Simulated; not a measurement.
## BN (F-43m): modes against biaxial strain in the (001) plane

Wanted: the shifts of the zone-centre modes of BN (F-43m) with strain.

Main program and level: unnamed code; DFT LDA, scalar-relativistic, plane waves, PAW; PAW set soft_1.

**1. Starting point**

It takes space group F-43m (No. 216, cubic). Conventional cell: a = 3.626 Å, b = 3.626 Å, c = 3.626 Å, α = 90.00°, β = 90.00°, γ = 90.00°. Nearest to B lie 4 N at 1.57 Å. Nearest to N lie 4 B at 1.57 Å. Farther neighbours and most contacts between anions are not listed.

**2. A rough relaxation first**

The start is far from rest, so a relaxation with loose tolerances brings it close first.

input.yaml reads:

```yaml
crystal:
  lattice:
    - [0.0, 1.813001, 1.813001]
    - [1.813001, 0.0, 1.813001]
    - [1.813001, 1.813001, 0.0]
  atoms:
    - { symbol: B, position: [0.0, 0.0, 0.0] }
    - { symbol: "N", position: [0.25, 0.25, 0.25] }
kpoints:
  mp_grid: { grid: [10, 10, 10] }
hamiltonian:
  xc: lda
  pseudopotentials: { kind: paw, paw: { folder: soft_1 }, xc_functional: pbe }
scf:
  occupations: { method: gaussian, width: 0.1 }
output:
  forces: true
  stress: true
  eigenvalues: true
relax:
  adjacent_minimum: "off"
  f_tol: 0.05
  max_steps: 80
  cell: { stress_tol: 0.5 }
```

Command:

```console
dft run input.yaml --threads 4 --pin off --max-ram 10240MiB --backend cpu --events-out ev --progress --plain --runs-dir out
```

Numbers of over 12 decimals in the logs are rounded to 6 here.

The log of the run:

```text
The last accepted step is kept in <dir> (removed where the run ends without a failure and the disk answers)
Engine: dft, x86_64-unknown-linux-gnu
Pseudopotentials: kind: paw
Pseudopotential: B, paw, valence charge 3, recommended cutoff 420 eV (normal), soft_1/B.paw
Pseudopotential: N, paw, valence charge 5, recommended cutoff 420 eV (normal), soft_1/N.paw
Functional definition: SPW92
[...]
--- Relaxed structure (3 steps of the walk, 3 accepted, 1 SCFs on fresh bases) ---
  F+E_penalty+E_count = -526.47115649 eV   max|allowed force component| = 1.203e-16 eV/Å   (the final SCF, on the basis selected at the relaxed cell)
  cell:  # Å, volume = 11.4695 Å³
    - [0, 1.789941, 1.789941]
    - [1.789941, 0, 1.789941]
    - [1.789941, 1.789941, 0]
  atoms:
    - { symbol: B, position: [0, 0, 0] }
    - { symbol: N, position: [0.250000, 0.250000, 0.250000] }
[key lines of the parts left out:]
SCF converged after 4 iterations
Free energy (F): -526.471156 eV
Fermi energy:    13.583191 eV
P = ⅓ Tr σ = -0.0251 GPa (-0.251 kbar)
```

It took 3.4 s on 4 threads of AMD EPYC (Zen 3), shared host; peak memory 0.28 GiB.

Relaxation path:

| step | energy less that of the first step (eV) | largest force component (eV/Å) | pressure (GPa) | volume (Å³) |
| --- | --- | --- | --- | --- |
| 1 | 0.0000 | 0.0000 | -14.38 | 11.92 |
| 2 | -0.0182 | 0.0000 | -6.15 | 11.66 |
| 3 | -0.0226 | 0.0000 | 0.30 | 11.47 |
| 4* | -0.0208 | 0.0000 | -0.03 | 11.47 |

Relaxation steps marked * repeat the geometry before them on a plane-wave basis chosen anew for their cell, so energy and pressure can jump there.

Forces are held to the 24 operations that the run works with; a distortion that breaks them can't arise in this run.

| conventional cell, symmetrised | before | after | change |
| --- | --- | --- | --- |
| a (Å) | 3.626 | 3.580 | -1.3 % |
| b (Å) | 3.626 | 3.580 | -1.3 % |
| c (Å) | 3.626 | 3.580 | -1.3 % |
| volume (Å³/atom) | 5.96 | 5.73 | -3.8 % |

The relaxed structure:

```xyz
2
Lattice="0.0000 1.7899 1.7899 1.7899 0.0000 1.7899 1.7899 1.7899 0.0000" Properties=species:S:1:pos:R:3 pbc="T T T"
B     0.0000    0.0000    0.0000
N     0.8950    0.8950    0.8950
```

This step gave:

* pressure: -0.02512 GPa
* gap on the k-mesh: 4.389 eV
* volume per atom: 5.735 Å³

In this step the volume went from 5.96 to 5.73 Å³/atom.

**3. Relaxation**

Harmonic phonons are second derivatives at a point where the forces vanish, and they are wanted at zero stress, so atoms and cell are relaxed first.

input.yaml, the sections that differ from step 2:

```yaml
crystal:
  lattice:
    - [0.0, 1.7899407144, 1.7899407144]
    - [1.7899407144, 0.0, 1.7899407144]
    - [1.7899407144, 1.7899407144, 0.0]
  atoms:
    - { symbol: B, position: [0.0, 0.0, 0.0] }
    - { symbol: "N", position: [0.25, 0.25, 0.25] }
kpoints:
  mp_grid: { grid: [12, 12, 12] }
scf:
  occupations: { method: gaussian, width: 0.02 }
relax:
  adjacent_minimum: "off"
  f_tol: 0.005
  max_steps: 80
  cell: { stress_tol: 0.05 }
# hamiltonian, output: as in step 2
```

The log of the run:

```text
[...]
Crystal: 2 atoms, lattice volume = 11.470 Å³
Basis set: ecut = 420 eV, 229 PW (Γ)
Bands: 8, of which v1, the nominal top of the filled ones, is band 4 counted from 1 (3 counted from 0)
Symmetry: 24 space group operations
[...]
k-points: 72 of 1728 (time reversal used)
[...]
P = ⅓ Tr σ = -0.0183 GPa (-0.183 kbar)
--- Band table (eV; the first three rows and the last of 72) ---
[...]
--- Relaxed structure (1 steps of the walk, 1 accepted, 1 SCFs on fresh bases) ---
[...]
cell:  # Å, volume = 11.4695 Å³
    - [0.0, 1.7899407144, 1.7899407144]
    - [1.7899407144, 0.0, 1.7899407144]
    - [1.7899407144, 1.7899407144, 0.0]
  atoms:
    - { symbol: B, position: [0.0, 0.0, 0.0] }
    - { symbol: N, position: [0.250000, 0.250000, 0.250000] }
[key lines of the parts left out:]
SCF converged after 2 iterations
Free energy (F): -526.471162 eV
Fermi energy:    13.583180 eV
```

The job ended after 2.4 s (4 threads; peak memory 0.29 GiB).

Little changed from the start: no atom moved by 0.005 Å and no cell edge by 0.1 %.

Numbers from this step:

```yaml
pressure: -0.01829 GPa
```

In this step the volume went from 5.73 to 5.73 Å³/atom.

**4. Tight relaxation**

Phonons need small forces and stress, so the relaxation is finished with tight tolerances on 12×12×12 k points.

input.yaml: that of step 3 with these lines changed.

```diff
@@ -14,3 +14,3 @@
 scf:
-  occupations: { method: gaussian, width: 0.02 }
+  occupations: { method: fixed }
 output:
@@ -21,4 +21,4 @@
   adjacent_minimum: "off"
-  f_tol: 0.005
-  max_steps: 80
-  cell: { stress_tol: 0.05 }
+  f_tol: 0.001
+  max_steps: 60
+  cell: { stress_tol: 0.01 }
```

The log of the run:

```text
[...]
Crystal: 2 atoms, lattice volume = 11.470 Å³
Basis set: ecut = 420 eV, 229 PW (Γ)
Bands: 8, of which v1, the nominal top of the filled ones, is band 4 counted from 1 (3 counted from 0)
Symmetry: 24 space group operations
[...]
k-points: 72 of 1728 (time reversal used)
[...]
-0.000000       0.000000      -0.007876
  P = ⅓ Tr σ = -0.0079 GPa (-0.079 kbar)
--- Band table (eV; the first three rows and the last of 72) ---
[...]
--- Relaxed structure (2 steps of the walk, 2 accepted, 1 SCFs on fresh bases) ---
[...]
cell:  # Å, volume = 11.4692 Å³
    - [0, 1.789925, 1.789925]
    - [1.789925, 0, 1.789925]
    - [1.789925, 1.789925, 0]
  atoms:
    - { symbol: B, position: [0, 0, 0] }
    - { symbol: N, position: [0.25, 0.25, 0.25] }
[key lines of the parts left out:]
SCF converged after 4 iterations
Free energy (F): -526.471163 eV
Fermi energy:    11.389182 eV
```

The job ended after 3.4 s (4 threads; peak memory 0.29 GiB).

Little changed from the start: no atom moved by 0.005 Å and no cell edge by 0.1 %.

This step gave:

```
pressure : -0.007876 GPa
```

The forces vanish by symmetry and the pressure is -0.008 GPa, within the tolerances set. The cell now holds 5.73 Å³/atom.

**5. Zone-centre response at rest**

The modes at rest are the reference of the series, and the response to a field gives the dielectric tensor and the Born charges.

input.yaml, the sections that differ from step 4:

```yaml
crystal:
  lattice:
    - [0.0, 1.7899253154, 1.7899253154]
    - [1.7899253154, 0.0, 1.7899253154]
    - [1.7899253154, 1.7899253154, 0.0]
  atoms:
    - { symbol: B, position: [0.0, 0.0, 0.0] }
    - { symbol: "N", position: [0.25, 0.25, 0.25] }
output:
  eigenvalues: true
phonons:
  method: dfpt
  dielectric: true
  rigid_motions: translations
# kpoints, hamiltonian, scf: as in step 4
# relax: removed
```

The log of the run:

```text
[...]
Crystal: 2 atoms, lattice volume = 11.469 Å³
Basis set: ecut = 420 eV, 229 PW (Γ), exchange–correlation on 36×36×36 points (8 copies of the dense FFT grid, shifted against one another)
Bands: 8, of which v1, the nominal top of the filled ones, is band 4 counted from 1 (3 counted from 0)
Symmetry: 24 space group operations
k-points: 280 of 1728 (irreducible under 4 space group operations, time reversal used)
[...]
SCF iter   1: F=—  HF=-527.250170 eV  |F-HF|=—  |Δ(HF+E_count)|=         —  Δρ=1.50e-1  dr2=2.05e0  ethr=3.10e-3  ⟨swp⟩=3.9  Hψ=12707  notcnv=0  defer=440
[...]
SCF iter   7: F=-526.471164 eV  HF=-526.471164 eV  |F-HF|=1.06e-11  |Δ(HF+E_count)|=  6.28e-11  Δρ=6.78e-7  dr2=2.79e-11  ethr=1.25e-12  ⟨swp⟩=5.5  Hψ=13491  notcnv=0
SCF 1 converged in 7 iterations: F = -526.471164 eV  dr2 = 2.79e-11
[...]
NSCF: frozen V_eff on 1 k-points
DFPT response loops at Γ: preconditioner auto → none (the input reference at scf.mixing.eps_inf says where Resta's filter doesn't serve); β = 0.50; Broyden in place of MSR1
SCF converged after 7 iterations
Free energy (F): -526.471164 eV
[...]
Internal energy: -526.471164 eV  (E = F + TS)
E sigma→0 (E₀):  -526.471164 eV
Fermi energy:    11.389176 eV
[...]
--- Band table (eV; the first three rows and the last of 280) ---
[...]
--- Phonons (Γ-DFPT): 2 representative perturbations + reference, on 280 of 1728 k-points (Σ response iterations 6) ---
  k mesh reduced under 4 symmetry operations, with k and −k counted as one. Each operation leaves every solved perturbation unchanged. A smaller set is not considered because the run solves the response to a homogeneous field
  ASR residual: 9.133e-5 → 0.000e0 eV/Å²; symmetrization residual: 2.751e-7 eV/Å²
  ASR residual per site (eV/Å²): 9.13e-5 4.82e-5
  Γ frequencies (cm⁻¹): 0.00 0.00 0.00 1066.73 1066.73 1066.73
  ε∞ (high-frequency dielectric tensor):
        4.566096     0.000000    -0.000000
       -0.000000     4.566096     0.000000
        0.000000     0.000000     4.566096
  ε⁰ (static dielectric tensor: ions relaxed, cell fixed):
        6.743989     0.000000    -0.000000
       -0.000000     6.743989     0.000000
        0.000000     0.000000     6.743989
  ε⁰ − ε∞ (ionic part):
        2.177893    -0.000000     0.000000
       -0.000000     2.177893     0.000000
        0.000000     0.000000     2.177893
  softest optical mode at Γ: 1066.73 cm⁻¹; the repairs (sum rule, projections) moved no ω² at Γ by more than (1.53 cm⁻¹)²
  Born effective charges Z* (e; rows j = field, columns β = displacement):
    site 0:
         1.87732   -0.00000    0.00000
         0.00000    1.87732    0.00000
         0.00000   -0.00000    1.87732
    site 1:
        -1.87732    0.00000   -0.00000
        -0.00000   -1.87732   -0.00000
        -0.00000    0.00000   -1.87732
  Z* charge neutrality: 5.661e-7 e pre-enforcement
  k-mesh period / interband length: 30.4 Å / 1.29 Å = 23.53 at k = (0.0000, -0.5000, -0.5000), direct gap 9.462 eV — 14 or more, which is no proof of convergence
  optical modes at Γ without the LO–TO term, one row a degenerate level:
      ω (cm⁻¹)  modes    IR ((D/Å)²/amu)
       1066.73      3            39.9797
  optical modes at Γ + LO–TO along q̂ = [1.0000, 0.0000, 0.0000]:
      ω (cm⁻¹)  modes    IR ((D/Å)²/amu)
       1066.73      2            26.6531
       1296.40      1            13.3266
  optical modes at Γ + LO–TO along q̂ = [0.0000, 1.0000, 0.0000]:
      ω (cm⁻¹)  modes    IR ((D/Å)²/amu)
       1066.73      2            26.6531
       1296.40      1            13.3266
  optical modes at Γ + LO–TO along q̂ = [0.0000, 0.0000, 1.0000]:
      ω (cm⁻¹)  modes    IR ((D/Å)²/amu)
       1066.73      2            26.6531
       1296.40      1            13.3266
```

Wall time 8.6 s (4 threads); peak memory 0.39 GiB.

This step gave:

* sum-rule residual before enforcement: 9.13e-5 eV/Å²
* miss of the charge sum rule: 5.66e-7 e
* point group: -43m
* highest optical mode at the zone centre (no LO-TO term): 1067 cm⁻¹
* lowest optical zone-centre mode: 1067 cm⁻¹
* mean high-frequency dielectric constant: 4.566
* largest Born charge (third of the trace): 1.877 e
* mean static dielectric constant: 6.744
* top of the zone-centre spectrum with the field: 1296 cm⁻¹

Without the LO-TO term. Patterns of degenerate modes are one choice out of their space. Modes at Γ, with each element's share of the kinetic energy:

| mode | frequency (cm⁻¹) | symmetry | B % | N % |
| --- | --- | --- | --- | --- |
| 1 | 0.0 | acoustic | 44 | 56 |
| 2 | 0.0 | acoustic | 44 | 56 |
| 3 | 0.0 | acoustic | 44 | 56 |
| 4 | 1066.7 | T2 | 56 | 44 |
| 5 | 1066.7 | T2 | 56 | 44 |
| 6 | 1066.7 | T2 | 56 | 44 |

Displacements in mode 4 (1066.7 cm⁻¹), the largest set to 1:
```
B1   0.00  1.00  0.06
N2   0.00 -0.77 -0.04
```

Optical modes at the zone centre, without and with the macroscopic field of the longitudinal modes; each column is sorted by frequency, so a row need not hold one and the same mode. Modes with and without the field, by row:

| rank among optical modes | no field (cm⁻¹) | q along (1, 0, 0) (cm⁻¹) |
| --- | --- | --- |
| 1 | 1067 | 1067 |
| 2 | 1067 | 1067 |
| 3 | 1067 | 1296 |

Born charge (rows field, columns displacement) (e), principal values of the symmetric part by kind of site:

| atom | atoms with these values | low | middle | high | mean |
| --- | --- | --- | --- | --- | --- |
| B1 | 1 | 1.88 | 1.88 | 1.88 | 1.88 |
| N2 | 1 | -1.88 | -1.88 | -1.88 | -1.88 |

In full for N2:

```
-1.88  0.00  0.00
 0.00 -1.88  0.00
 0.00  0.00 -1.88
```

High-frequency dielectric tensor:

```
4.57 0.00 0.00
0.00 4.57 0.00
0.00 0.00 4.57
```

Static dielectric tensor (ions relaxed, fixed cell):

```
6.74 0.00 0.00
0.00 6.74 0.00
0.00 0.00 6.74
```

Transverse modes. Lines of the infrared spectrum (strongest = 100):

| position (cm⁻¹) | label | relative intensity |
| --- | --- | --- |
| 1067 | T2 | 100 |

Before it was imposed, the acoustic sum rule was missed by 9.1e-5 eV/Å² and the charge sum rule by 5.7e-7 e. Small misses are needed for a sound result but don't prove that mesh and cutoff are converged. The lowest optical mode is real, 1067 cm⁻¹.

**6. A member of the series: biaxial strain of +4 % in the (001) plane**

The cell takes a biaxial strain of +4 % in the (001) plane. The strained lengths are held, while the rest of the cell and the atoms relax.

input.yaml, the sections that differ from step 5:

```yaml
crystal:
  lattice:
    - [0.0, 1.8615223281, 1.7646963715]
    - [1.8615223281, 0.0, 1.7646963715]
    - [1.8615223281, 1.8615223281, 0.0]
  atoms:
    - { symbol: B, position: [0.0, 0.0, 0.0] }
    - { symbol: "N", position: [0.25, 0.25, 0.25] }
  conventional_axes: [[-1, 1, 1], [1, -1, 1], [1, 1, -1]]
output:
  forces: true
  stress: true
  eigenvalues: true
relax:
  adjacent_minimum: "off"
  f_tol: 0.001
  max_steps: 60
  cell: { stress_tol: 0.01, fix: [a, b, gamma] }
# kpoints, hamiltonian, scf: as in step 5
# phonons: removed
```

The log of the run:

```text
[...]
Crystal: 2 atoms, lattice volume = 12.230 Å³
Basis set: ecut = 420 eV, 257 PW (Γ)
Bands: 8, of which v1, the nominal top of the filled ones, is band 4 counted from 1 (3 counted from 0)
Symmetry: 8 space group operations
[...]
k-points: 163 of 1728 (time reversal used)
[...]
P = ⅓ Tr σ = -21.4240 GPa (-214.240 kbar)
--- Band table (eV; the first three rows and the last of 163) ---
[...]
--- Relaxed structure (4 steps of the walk, 4 accepted, 2 SCFs on fresh bases) ---
[...]
cell:  # Å, volume = 12.1708 Å³
    - [0, 1.8615223281, 1.756108]
    - [1.8615223281, 0, 1.756108]
    - [1.8615223281, 1.8615223281, 0]
  atoms:
    - { symbol: B, position: [0, 0, 0] }
    - { symbol: N, position: [0.250000, 0.250000, 0.25] }
[key lines of the parts left out:]
SCF converged after 5 iterations
Free energy (F): -526.373365 eV
Fermi energy:    10.786422 eV
```

It took 12 s on 4 threads; peak memory 0.33 GiB.

Relaxation path:

| step | energy less that of the first step (eV) | largest force component (eV/Å) | pressure (GPa) | volume (Å³) |
| --- | --- | --- | --- | --- |
| 1 | 0.0000 | 0.0000 | -22.97 | 12.23 |
| 2 | -0.0008 | 0.0000 | -21.72 | 12.18 |
| 3 | -0.0009 | 0.0000 | -21.42 | 12.17 |
| 4* | -0.0006 | 0.0000 | -21.45 | 12.17 |
| 5 | -0.0006 | 0.0000 | -21.42 | 12.17 |
| 6* | -0.0006 | 0.0000 | -21.42 | 12.17 |

Relaxation steps marked * repeat the geometry before them on a plane-wave basis chosen anew for their cell, so energy and pressure can jump there.

The run keeps the 8 symmetry operations that it works with, so distortions that break them were not tested.

| conventional cell, symmetrised | before | after | change |
| --- | --- | --- | --- |
| a (Å) | 2.633 | 2.633 | +0.0 % |
| b (Å) | 2.633 | 2.633 | +0.0 % |
| c (Å) | 3.529 | 3.512 | -0.5 % |
| volume (Å³/atom) | 6.12 | 6.09 | -0.5 % |

Final coordinates:

```xyz
2
Lattice="0.0000 1.8615 1.7561 1.8615 0.0000 1.7561 1.8615 1.8615 0.0000" Properties=species:S:1:pos:R:3 pbc="T T T"
B     0.0000    0.0000    0.0000
N     0.9308    0.9308    0.8781
```

This step gave:

```
pressure          : -21.42 GPa
gap on the k-mesh : 3.356 eV
volume per atom   : 6.085 Å³
```

The forces vanish by symmetry.

The cell shrank by 0.5 % in volume.

[end of part 1 of 2]

[Logs are printed without paths, hosts, clocks, repeated set-up lines and the standing remarks that a program may print on its own settings, such as how far it seeks lower states.]

[Hosts, paths, dates, database ids (printed as entryN), source tags and the programs' standing remarks are cut or masked in the printed files.]
